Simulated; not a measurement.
## Bilayer T-PbI2: surface electronic structure

How far below the vacuum do the levels of bilayer T-PbI2 lie, and where along the normal do they sit?

Main program and level: unnamed code; DFT, PBEsol, plane-wave PAW, default files, scalar-relativistic, in the first sound run; inputs show where later runs differ.

### 1. The structure

The cell holds 6 atoms: 4 I and 2 Pb. Its edges and angles: a = 4.555 Å, b = 4.555 Å, c = 25.675 Å, α = 90.0°, β = 90.0°, γ = 120.0°. It derives from PbI2. How the cell was made: sheets cut from a layered crystal; 2 sheets. Regions: L1, 1 atom (1 I); L2, 1 atom (1 Pb); L3, 1 atom (1 I); mid, 1 atom (1 I); rest, 2 atoms (1 Pb and 1 I). Vacuum lies along c.

Structure file:

```cif
data_structure
_symmetry_space_group_name_H-M 'P 1'
_symmetry_Int_Tables_number 1
_cell_length_a 4.5550
_cell_length_b 4.5550
_cell_length_c 25.6748
_cell_angle_alpha 90.000
_cell_angle_beta 90.000
_cell_angle_gamma 120.000
_cell_volume 461.33
loop_
_atom_site_label
_atom_site_type_symbol
_atom_site_fract_x
_atom_site_fract_y
_atom_site_fract_z
_atom_site_occupancy
I1 I 0.33333 0.66667 0.70788 1
Pb2 Pb 0.00000 0.00000 0.63587 1
I3 I 0.66667 0.33333 0.56386 1
I4 I 0.33333 0.66667 0.43614 1
Pb5 Pb 0.00000 0.00000 0.36413 1
I6 I 0.66667 0.33333 0.29212 1
```

### 2. Relaxation

The cut or typed positions aren't at rest, and spectra shift with geometry, so the relaxation comes first. A dispersion term is on, which sets the spacing of the sheets.

Input file input.yaml:

```yaml
crystal:
  lattice:
    - [4.555, 0.0, 0.0]
    - [-2.2775, 3.944745714, 0.0]
    - [0.0, 0.0, 25.67481]
  atoms:
    - { symbol: I, position: [0.333333333, 0.666666667, 0.707884888] }
    - { symbol: Pb, position: [0.0, 0.0, 0.635872476] }
    - { symbol: I, position: [0.666666667, 0.333333333, 0.563860064] }
    - { symbol: I, position: [0.333333333, 0.666666667, 0.436139936] }
    - { symbol: Pb, position: [0.0, 0.0, 0.364127524] }
    - { symbol: I, position: [0.666666667, 0.333333333, 0.292115112] }
kpoints:
  mp_grid: { grid: [6, 6, 1] }
scf:
  occupations: { method: fermi_dirac, width: 0.02 }
  n_extra_bands: 8
hamiltonian:
  xc: pbesol
  pseudopotentials: { kind: paw }
  dispersion: d3bj
output:
  forces: true
  write_potential: true
  volumetric_format: []
relax:
  f_tol: 0.03
  max_steps: 45
```

Started as:

```console
$ dft run input.yaml --threads 4 --pin off --max-ram 12288MiB --backend cpu --events-out ev --progress --plain --runs-dir out
```

Numbers of over 12 decimals in the logs are rounded to 6 here.

What it wrote:

```text
scf.n_extra_bands = 8 over 48 filled bands (N_el = 96.0): the run solves 56 bands
Engine: dft, aarch64-unknown-linux-gnu
Pseudopotentials: kind: paw
Pseudopotential: I, paw, valence charge 17, recommended cutoff 420 eV (normal), I.paw
Pseudopotential: Pb, paw, valence charge 14, recommended cutoff 420 eV (normal), Pb.paw
Functional definition: PBEsol
  exchange = pbesol_x
  correlation = pbesol_c
Crystal: 6 atoms, lattice volume = 461.333 Å³
Basis set: ecut = 420 eV, 9043 PW (Γ), exchange–correlation on 64×64×360 points (8 copies of the dense FFT grid, shifted against one another)
Bands: 56, of which v1, the nominal top of the filled ones, is band 48 counted from 1 (47 counted from 0)
Symmetry: 12 space group operations
Space group: P-3m1 (ITA 164), of the structure as read, at distance tolerance 7.7e-5 Å
k-points: 7 of 36
Non-local potential: I, projectors of the file, l = 0: 2, l = 1: 2, l = 2: 2, l = 3: 2
Non-local potential: Pb, projectors of the file, l = 0: 2, l = 1: 2, l = 2: 2, l = 3: 2
PAW form: soft (Blöchl's): semilocal exchange-correlation on the pseudo side does not see the compensation charge
PAW frozen core: I, regenerated for the run's functional, and the local potential with it (the file was generated under x = pbe(κ = 0.804, μ = 0.219515), c = pbe(β = 0.066725))
PAW frozen core: Pb, regenerated for the run's functional, and the local potential with it (the file was generated under x = pbe(κ = 0.804, μ = 0.219515), c = pbe(β = 0.066725))
PAW one-centre angular grid: I, 590 points (default); XC on 64 Gauss nodes
PAW one-centre angular grid: Pb, 590 points (default); XC on 64 Gauss nodes
Initial density: superposition of atomic densities (neutral atoms: chi_scale 0, normalization atom), corrected by the library's trained network
Initial wavefunctions: pseudopotential atomic-orbital guess
Functional: x = pbesol(κ = 0.804, μ = 0.123457), c = pbesol(β = 0.046)
SCF iter   1: F=—  HF=-53244.165930 eV  |F-HF|=—  |Δ(HF+E_count)|=         —  Δρ=1.51e-3  dr2=3.35e-2  ethr=1.77e-3  ⟨swp⟩=11.9  Hψ=1947  notcnv=0
preconditioner: auto → Resta (q_TF=auto, 2.100 Å⁻¹)  ε∞=2.0  [insulator: Δε(μ)=2.304 eV  Ē_g=12.725 eV  σ=0.020 eV  W_gap=1.00  n_scr=82 (ndim 8)  ℏωp=12.9 eV  f_vac=0.475  D(μ)=0.00/eV (n_scr^D=0)  ε∞_Penn≈2.0  vacuum switching on, ρ_ref=1.2e-2 e/Å³]
SCF iter   2: F=—  HF=-53244.160800 eV  |F-HF|=—  |Δ(HF+E_count)|=   5.13e-3  Δρ=9.51e-4  dr2=1.37e-2  ethr=3.49e-5  ⟨swp⟩=3.9  Hψ=653  notcnv=0  defer=14
SCF iter   3: F=—  HF=-53244.160354 eV  |F-HF|=—  |Δ(HF+E_count)|=   4.46e-4  Δρ=5.23e-4  dr2=5.94e-3  ethr=1.43e-5  ⟨swp⟩=3.0  Hψ=523  notcnv=0  defer=14
SCF iter   4: F=—  HF=-53244.160006 eV  |F-HF|=—  |Δ(HF+E_count)|=   3.48e-4  Δρ=2.28e-4  dr2=3.22e-4  ethr=6.18e-6  ⟨swp⟩=2.0  Hψ=429  notcnv=0  defer=14
SCF iter   5: F=—  HF=-53244.160162 eV  |F-HF|=—  |Δ(HF+E_count)|=   1.56e-4  Δρ=7.21e-5  dr2=2.58e-5  ethr=3.36e-7  ⟨swp⟩=2.0  Hψ=462  notcnv=0  defer=14
SCF iter   6: F=-53244.160189 eV  HF=-53244.160189 eV  |F-HF|=7.84e-7  |Δ(HF+E_count)|=   2.64e-5  Δρ=1.13e-5  dr2=9.09e-7  ethr=2.34e-8  ⟨swp⟩=11.0  Hψ=3444  notcnv=0
SCF 1 converged in 6 iterations: F = -53244.160189 eV  dr2 = 9.09e-7
  greatest PAW one-centre occupation: 0.999 electrons in one spin orbital (limit 2), on the I atom at site 3 (counted from 0), in its partial waves of l = 2
relax step   1: F+E_penalty+E_count = -53244.16018942 eV  Δ(F+E_penalty+E_count) = +0.000e0 eV  max|allowed force component| = 4.862e-2 eV/Å  Δτ_max = 0.0000 Å  (6 SCF iters, dr2 threshold 2.25e-5 eV, accepted)
Initial density: handed on by an earlier stage of this run
Initial wavefunctions: those handed on with the density
iter 1 solved again at ethr=4.94e-5 eV; its pass at ethr=3.10e-3 eV (dr2=4.74e-2 eV) is discarded
SCF iter   1: F=—  HF=-53244.185000 eV  |F-HF|=—  |Δ(HF+E_count)|=         —  Δρ=4.08e-3  dr2=4.67e-2  ethr=4.94e-5  ⟨swp⟩=2.1  Hψ=1662  notcnv=0  defer=13
preconditioner: auto → Resta (q_TF=auto, 2.100 Å⁻¹)  ε∞=2.0  [insulator: Δε(μ)=2.205 eV  Ē_g=12.740 eV  σ=0.020 eV  W_gap=1.00  n_scr=82 (ndim 8)  ℏωp=12.9 eV  f_vac=0.487  D(μ)=0.00/eV (n_scr^D=0)  ε∞_Penn≈2.0  vacuum switching on, ρ_ref=1.2e-2 e/Å³]
SCF iter   2: F=—  HF=-53244.182342 eV  |F-HF|=—  |Δ(HF+E_count)|=   2.66e-3  Δρ=2.12e-3  dr2=1.24e-2  ethr=4.87e-5  ⟨swp⟩=3.0  Hψ=647  notcnv=0  defer=13
SCF iter   3: F=—  HF=-53244.185976 eV  |F-HF|=—  |Δ(HF+E_count)|=   3.63e-3  Δρ=6.78e-4  dr2=1.59e-2  ethr=1.29e-5  ⟨swp⟩=3.1  Hψ=542  notcnv=0  defer=13
SCF iter   4: F=—  HF=-53244.184501 eV  |F-HF|=—  |Δ(HF+E_count)|=   1.48e-3  Δρ=3.35e-4  dr2=1.19e-3  ethr=1.29e-5  ⟨swp⟩=3.0  Hψ=516  notcnv=0  defer=13
SCF iter   5: F=—  HF=-53244.184510 eV  |F-HF|=—  |Δ(HF+E_count)|=   9.14e-6  Δρ=8.02e-5  dr2=3.64e-5  ethr=1.24e-6  ⟨swp⟩=1.9  Hψ=417  notcnv=0  defer=13
SCF iter   6: F=—  HF=-53244.184632 eV  |F-HF|=—  |Δ(HF+E_count)|=   1.22e-4  Δρ=2.48e-5  dr2=2.91e-6  ethr=3.79e-8  ⟨swp⟩=2.0  Hψ=512  notcnv=0  defer=13
SCF iter   7: F=—  HF=-53244.184633 eV  |F-HF|=—  |Δ(HF+E_count)|=   9.93e-7  Δρ=6.37e-6  dr2=1.10e-7  ethr=3.04e-9  ⟨swp⟩=2.0  Hψ=575  notcnv=0  defer=13
SCF iter   8: F=-53244.184633 eV  HF=-53244.184633 eV  |F-HF|=6.33e-9  |Δ(HF+E_count)|=   1.91e-7  Δρ=1.43e-6  dr2=8.08e-9  ethr=1.04e-10  ⟨swp⟩=9.4  Hψ=2591  notcnv=0
SCF 2 converged in 8 iterations: F = -53244.184633 eV  dr2 = 8.08e-9
relax step   2: F+E_penalty+E_count = -53244.18463343 eV  Δ(F+E_penalty+E_count) = -2.444e-2 eV  max|allowed force component| = 8.198e-2 eV/Å  Δτ_max = 0.1928 Å  (8 SCF iters, accepted)
SCF iter   1: F=—  HF=-53244.186510 eV  |F-HF|=—  |Δ(HF+E_count)|=         —  Δρ=4.71e-4  dr2=2.35e-3  ethr=5.54e-6  ⟨swp⟩=5.3  Hψ=1027  notcnv=0  defer=13
preconditioner: auto → Resta (q_TF=auto, 2.100 Å⁻¹)  ε∞=2.0  [insulator: Δε(μ)=2.207 eV  Ē_g=12.774 eV  σ=0.020 eV  W_gap=1.00  n_scr=82 (ndim 8)  ℏωp=12.9 eV  f_vac=0.488  D(μ)=0.00/eV (n_scr^D=0)  ε∞_Penn≈2.0  vacuum switching on, ρ_ref=1.2e-2 e/Å³]
SCF iter   2: F=—  HF=-53244.186183 eV  |F-HF|=—  |Δ(HF+E_count)|=   3.27e-4  Δρ=2.86e-4  dr2=1.08e-3  ethr=2.45e-6  ⟨swp⟩=2.9  Hψ=585  notcnv=0  defer=13
SCF iter   3: F=—  HF=-53244.186076 eV  |F-HF|=—  |Δ(HF+E_count)|=   1.07e-4  Δρ=1.58e-4  dr2=2.23e-4  ethr=1.13e-6  ⟨swp⟩=2.0  Hψ=441  notcnv=0  defer=13
SCF iter   4: F=—  HF=-53244.186055 eV  |F-HF|=—  |Δ(HF+E_count)|=   2.09e-5  Δρ=8.31e-5  dr2=2.53e-5  ethr=2.32e-7  ⟨swp⟩=1.7  Hψ=398  notcnv=0  defer=13
SCF iter   5: F=—  HF=-53244.186177 eV  |F-HF|=—  |Δ(HF+E_count)|=   1.22e-4  Δρ=1.97e-5  dr2=1.63e-6  ethr=2.63e-8  ⟨swp⟩=2.0  Hψ=458  notcnv=0  defer=13
SCF iter   6: F=-53244.186177 eV  HF=-53244.186177 eV  |F-HF|=6.75e-8  |Δ(HF+E_count)|=   5.60e-7  Δρ=3.94e-6  dr2=6.86e-8  ethr=1.04e-10  ⟨swp⟩=8.0  Hψ=2853  notcnv=0
SCF 3 converged in 6 iterations: F = -53244.186177 eV  dr2 = 6.86e-8
relax step   3: F+E_penalty+E_count = -53244.18617735 eV  Δ(F+E_penalty+E_count) = -1.544e-3 eV  max|allowed force component| = 3.285e-2 eV/Å  Δτ_max = 0.0283 Å  (6 SCF iters, accepted)
SCF iter   1: F=—  HF=-53244.186538 eV  |F-HF|=—  |Δ(HF+E_count)|=         —  Δρ=2.39e-4  dr2=4.64e-4  ethr=6.67e-6  ⟨swp⟩=4.1  Hψ=872  notcnv=0  defer=13
preconditioner: auto → Resta (q_TF=auto, 2.100 Å⁻¹)  ε∞=2.0  [insulator: Δε(μ)=2.222 eV  Ē_g=12.759 eV  σ=0.020 eV  W_gap=1.00  n_scr=82 (ndim 8)  ℏωp=12.9 eV  f_vac=0.487  D(μ)=0.00/eV (n_scr^D=0)  ε∞_Penn≈2.0  vacuum switching on, ρ_ref=1.2e-2 e/Å³]
SCF iter   2: F=—  HF=-53244.186489 eV  |F-HF|=—  |Δ(HF+E_count)|=   4.94e-5  Δρ=1.52e-4  dr2=2.60e-4  ethr=4.83e-7  ⟨swp⟩=2.0  Hψ=651  notcnv=0  defer=13
SCF iter   3: F=—  HF=-53244.186466 eV  |F-HF|=—  |Δ(HF+E_count)|=   2.30e-5  Δρ=8.37e-5  dr2=5.28e-5  ethr=2.71e-7  ⟨swp⟩=2.0  Hψ=441  notcnv=0  defer=13
SCF iter   4: F=—  HF=-53244.186581 eV  |F-HF|=—  |Δ(HF+E_count)|=   1.16e-4  Δρ=4.16e-5  dr2=6.90e-6  ethr=5.50e-8  ⟨swp⟩=1.7  Hψ=393  notcnv=0  defer=13
SCF iter   5: F=—  HF=-53244.186582 eV  |F-HF|=—  |Δ(HF+E_count)|=   4.34e-7  Δρ=9.46e-6  dr2=4.04e-7  ethr=7.19e-9  ⟨swp⟩=2.0  Hψ=444  notcnv=0  defer=13
SCF iter   6: F=-53244.186582 eV  HF=-53244.186582 eV  |F-HF|=1.95e-8  |Δ(HF+E_count)|=   1.66e-7  Δρ=2.12e-6  dr2=1.61e-8  ethr=1.04e-10  ⟨swp⟩=10.0  Hψ=2646  notcnv=0
SCF 4 converged in 6 iterations: F = -53244.186582 eV  dr2 = 1.61e-8
relax step   4: F+E_penalty+E_count = -53244.18658204 eV  Δ(F+E_penalty+E_count) = -4.047e-4 eV  max|allowed force component| = 4.384e-4 eV/Å  Δτ_max = 0.0147 Å  (6 SCF iters, accepted)
NSCF: frozen V_eff on 7 k-points
the band table was solved once a step of the walk had ended and its energy, with any forces and stress, was formed, with the checks that follow a solve (2110 applications of the Hamiltonian). They found nothing against the state; the energy, forces and stress were not computed again (output.eigenvalues in the input reference)
WARN: The output density's exchange-correlation potential varies sharply where the density is thin. Do not read a vacuum level from v_tot or v_xc, or from such a field of the output density. On a cell that repeats whose density bears no net charge and no dipole along the vacuum's axis use v_es (v_loc + v_h of the components); under efield.dipole_correction with no amplitude use v_es + v_field, which holds any externa [...]
SCF converged after 6 iterations
Free energy (F): -53244.186582 eV
Harris-Foulkes:  -53244.186582 eV  (|F-HF|=1.95e-8)
Internal energy: -53244.186582 eV  (E = F + TS)
E sigma→0 (E₀):  -53244.186582 eV
Fermi energy:    0.980276 eV
--- Per-component energies (eV) ---
  E_band       = -2240.423790
  E_kinetic    = 1330.321456
  E_local      = -61210.206167  (includes V_loc(G=0)·N_el)
  E_nonlocal   = 348.011367
  E_hartree    = 30198.772702
  E_xc         = -946.679675
  E_vxc        = -778.526482  (∫ρ·V_xc dr)
  E_paw        = -39451.079448  (= ΣΔE_a)
  E_vpaw       = -2327.567294  (= ΣTr[D̂ρ^β])
  E_aug_tail   = 0.000078  (compensation charges beyond the density's cutoff)
  E_ewald      = 16486.435738
  E_disp       = -1.535433  (pairwise vdW)
  E_core_change = 1.772801  (= ΣΔE_core)
  E_smearing   = -0.000000  (= −TS)
  E_closure    = 0.000000  (closes the sum)
  Σ components = -53244.186582   (vs F -53244.186582, Δ=0.00e0)
--- Forces (eV/Å), atoms counted from 1 ---
  atom   1  I     -0.00000000    -0.00000000    -0.00040345
  atom   2  Pb     0.00000000     0.00000000     0.00043843
  atom   3  I      0.00000000     0.00000000    -0.00007994
  atom   4  I      0.00000000    -0.00000000     0.00007994
  atom   5  Pb     0.00000000     0.00000000    -0.00043843
  atom   6  I      0.00000000     0.00000000     0.00040345
  max |Σ_I F_I| component: 0.00e0 eV/Å
--- Band table (eV; the first three rows and the last of 7) ---
  k-point 0: bands = [... 44 lower, -0.8714, -0.8422, -0.8422, -0.1344, 2.0842, 2.2497, 3.0789, 3.0789, ... 4 higher]
  k-point 1: bands = [... 44 lower, -0.8063, -0.7820, -0.3660, -0.1867, 2.5936, 2.8182, 3.2052, 3.3322, ... 4 higher]
  k-point 2: bands = [... 44 lower, -1.0908, -0.8268, -0.6523, -0.3856, 2.7968, 3.1043, 3.6415, 3.8320, ... 4 higher]
  k-point 6: bands = [... 44 lower, -0.9160, -0.9160, -0.6555, -0.1745, 3.4936, 3.4936, 4.0855, 4.0855, ... 4 higher]
--- Relaxed structure (4 steps of the walk, 4 accepted, 0 SCFs on fresh bases) ---
  F+E_penalty+E_count = -53244.18658204 eV   max|allowed force component| = 4.384e-4 eV/Å
  atoms:
    - { symbol: I, position: [0.333333, 0.666667, 0.699844] }
    - { symbol: Pb, position: [-5.4381641711199825e-18, 0, 0.628347] }
    - { symbol: I, position: [0.666667, 0.333333, 0.557180] }
    - { symbol: I, position: [0.333333, 0.666667, 0.442820] }
    - { symbol: Pb, position: [5.4381641711199825e-18, 0, 0.371653] }
    - { symbol: I, position: [0.666667, 0.333333, 0.300156] }
```

The job ended after 10 s (4 threads of Arm Neoverse V1, shared host; peak memory 0.98 GiB).

Step by step:

```
step  energy less that of the first step (eV)  largest force component (eV/Å)
   1                                   0.0000                          0.0486
   2                                  -0.0244                          0.0820
   3                                  -0.0260                          0.0328
   4                                  -0.0264                          0.0004
```

The run keeps the 12 symmetry operations that it works with, so distortions that break them were not tested.

The atoms that moved most (Å):

```
atom     dx     dy      dz  length
  I6  0.000  0.000   0.206   0.206
  I1  0.000  0.000  -0.206   0.206
 Pb5  0.000  0.000   0.193   0.193
 Pb2  0.000  0.000  -0.193   0.193
  I3  0.000  0.000  -0.171   0.171
  I4  0.000  0.000   0.171   0.171
```

The relaxed structure:

```cif
data_structure
_symmetry_space_group_name_H-M 'P 1'
_symmetry_Int_Tables_number 1
_cell_length_a 4.5550
_cell_length_b 4.5550
_cell_length_c 25.6748
_cell_angle_alpha 90.000
_cell_angle_beta 90.000
_cell_angle_gamma 120.000
_cell_volume 461.33
loop_
_atom_site_label
_atom_site_type_symbol
_atom_site_fract_x
_atom_site_fract_y
_atom_site_fract_z
_atom_site_occupancy
I1 I 0.33333 0.66667 0.69984 1
Pb2 Pb 0.00000 0.00000 0.62835 1
I3 I 0.66667 0.33333 0.55718 1
I4 I 0.33333 0.66667 0.44282 1
Pb5 Pb 0.00000 0.00000 0.37165 1
I6 I 0.66667 0.33333 0.30016 1
```

This step gave:

| Quantity | Value |
| --- | --- |
| free energy | -53244.1866 eV |
| Fermi energy | 0.9803 eV |
| symmetry operations | 12 |
| gap on the k-mesh | 2.219 eV |
| ionisation potential, upper face | 6.204 eV |
| upper vacuum level less the lowest empty level (Kohn–Sham affinity) | 3.985 eV |
| ionisation potential, lower face | 6.204 eV |

The relaxation ends 4.4 meV an atom lower, with a largest force component of 4.4e-4 eV/Å.

### 3. Layer-resolved bands, DOS and potential

This is the main run. States are solved along the surface zone's path and weighed by where they lie along the normal, since photoemission sees the top layers.

Input file input.yaml:

```yaml
crystal:
  lattice:
    - [4.5549999999, 0.0, 0.0]
    - [-2.2774999999, 3.9447457141, 0.0]
    - [0.0, 0.0, 25.67481]
  atoms:
    - { symbol: I, position: [0.3333333333, 0.6666666667, 0.6998438767] }
    - { symbol: Pb, position: [0.0, 0.0, 0.6283466554] }
    - { symbol: I, position: [0.6666666667, 0.3333333333, 0.5571804308] }
    - { symbol: I, position: [0.3333333333, 0.6666666667, 0.4428195692] }
    - { symbol: Pb, position: [0.0, 0.0, 0.3716533446] }
    - { symbol: I, position: [0.6666666667, 0.3333333333, 0.3001561233] }
kpoints:
  mp_grid: { grid: [6, 6, 1] }
scf:
  occupations: { method: fermi_dirac, width: 0.02 }
  n_extra_bands: 14
hamiltonian:
  xc: pbesol
  pseudopotentials: { kind: paw }
output:
  forces: true
  write_potential: true
  volumetric_format: []
  efg: { contact_densities: true }
  dos:
    projected: true
    de: 0.05
    e_range: [-30, 12]
    method: { smearing: { sigma: 0.12, scheme: gaussian } }
  eigenstates:
    kpoints:
      - [0.33333333, 0.33333333, 0.0]
      - [0.31666667, 0.31666667, 0.0]
      - [0.3, 0.3, 0.0]
      - [0.28333333, 0.28333333, 0.0]
      - [0.26666667, 0.26666667, 0.0]
      - [0.25, 0.25, 0.0]
      # [... 40 more points ...]
      - [0.36666667, 0.26666667, 0.0]
      - [0.35, 0.3, 0.0]
    e_range: [-8.0, 6.0]
    unfold:
      supercell_matrix: [[1, 0, 0], [0, 1, 0], [0, 0, 1]]
      layers:
        axis: 3
        edges: [0.144361, 0.407237, 0.407337, 0.592663, 0.592763, 0.855639]
```

What it wrote:

```text
[...]
I, Pb: output.efg is read without spin–orbit coupling, which moves field gradients at and beside such atoms by some per cent and up to a factor of two; PAW files take it under magnetization.noncollinear and magnetization.spin_orbit
[...]
Crystal: 6 atoms, lattice volume = 461.333 Å³
Basis set: ecut = 420 eV, 9043 PW (Γ), exchange–correlation on 64×64×360 points (8 copies of the dense FFT grid, shifted against one another)
Bands: 62, of which v1, the nominal top of the filled ones, is band 48 counted from 1 (47 counted from 0)
Symmetry: 12 space group operations
[...]
k-points: 7 of 36
[...]
SCF iter   1: F=—  HF=-53242.655273 eV  |F-HF|=—  |Δ(HF+E_count)|=         —  Δρ=1.52e-3  dr2=3.39e-2  ethr=1.77e-3  ⟨swp⟩=10.1  Hψ=2273  notcnv=0  defer=10
[...]
SCF iter   8: F=-53242.651149 eV  HF=-53242.651149 eV  |F-HF|=2.05e-8  |Δ(HF+E_count)|=   2.08e-7  Δρ=1.69e-6  dr2=1.26e-8  ethr=1.04e-10  ⟨swp⟩=22.1  Hψ=4049  notcnv=0
SCF 1 converged in 8 iterations: F = -53242.651149 eV  dr2 = 1.26e-8
[...]
NSCF: frozen V_eff on 48 k-points
[...]
SCF converged after 8 iterations
Free energy (F): -53242.651149 eV
[...]
Internal energy: -53242.651149 eV  (E = F + TS)
E sigma→0 (E₀):  -53242.651149 eV
Fermi energy:    0.980318 eV
[...]
--- Forces (eV/Å), atoms counted from 1 ---
  atom   1  I     -0.00000000    -0.00000000     0.06213494
  atom   2  Pb     0.00000000     0.00000000     0.05470332
  atom   3  I      0.00000000     0.00000000     0.02381357
  atom   4  I      0.00000000    -0.00000000    -0.02381357
  atom   5  Pb    -0.00000000    -0.00000000    -0.05470332
  atom   6  I     -0.00000000     0.00000000    -0.06213494
  max |Σ_I F_I| component: 1.39e-17 eV/Å
--- PAW observables at the nuclei: V_zz in 10²¹ V/m², potentials from the cell's mean, atoms counted from 1 ---
  atom   1  I  V_zz =    -0.475484   η = 0.0000   by run symmetry: allowed
            electrostatic potential = -8881.377672 V   contact ρ = 1601686.375640 e/Å³
  atom   2  Pb V_zz =    +1.970234   η = 0.0000   by run symmetry: allowed
            electrostatic potential = -17468.564219 V   contact ρ = 16512028.965095 e/Å³
  atom   3  I  V_zz =    -0.016382   η = 0.0000   by run symmetry: allowed
            electrostatic potential = -8881.311876 V   contact ρ = 1601690.408209 e/Å³
  atom   4  I  V_zz =    -0.016382   η = 0.0000   by run symmetry: allowed
            electrostatic potential = -8881.311876 V   contact ρ = 1601690.408209 e/Å³
  atom   5  Pb V_zz =    +1.970234   η = 0.0000   by run symmetry: allowed
            electrostatic potential = -17468.564219 V   contact ρ = 16512028.965095 e/Å³
  atom   6  I  V_zz =    -0.475484   η = 0.0000   by run symmetry: allowed
            electrostatic potential = -8881.377672 V   contact ρ = 1601686.375640 e/Å³
--- Band table (eV; the first three rows and the last of 7) ---
  k-point 0: bands = [... 44 lower, -0.8714, -0.8422, -0.8422, -0.1344, 2.0842, 2.2497, 3.0790, 3.0790, ... 10 higher]
  k-point 1: bands = [... 44 lower, -0.8063, -0.7820, -0.3659, -0.1866, 2.5936, 2.8182, 3.2052, 3.3322, ... 10 higher]
  k-point 2: bands = [... 44 lower, -1.0908, -0.8268, -0.6523, -0.3856, 2.7968, 3.1044, 3.6415, 3.8320, ... 10 higher]
  k-point 6: bands = [... 44 lower, -0.9159, -0.9159, -0.6555, -0.1745, 3.4936, 3.4936, 4.0855, 4.0855, ... 10 higher]
```

The job ended after 24 s (4 threads; peak memory 1.4 GiB; 93 s of CPU time).

Numbers from this step:

| Item | Value |
| --- | --- |
| free energy | -53242.6511 eV |
| zero of energy | valence-band maximum |
| share of occupied states in no projected shell | 0.0031 of the occupied states in the window |
| ionisation potential, upper face | 6.203 eV |
| ionisation potential, lower face | 6.203 eV |

(Part 1 of 3 ends here.)

[Logs are printed without paths, hosts, clocks, repeated set-up lines and the standing remarks that a program may print on its own settings, such as how far it seeks lower states.]

[Hosts, paths, dates, database ids (printed as entryN), source tags and the programs' standing remarks are cut or masked in the printed files.]

[Maps of the electrostatic potential energy from the program leave out the sawtooth potential of an applied field or a dipole correction, so their vacuum need not be flat; work functions include it.]
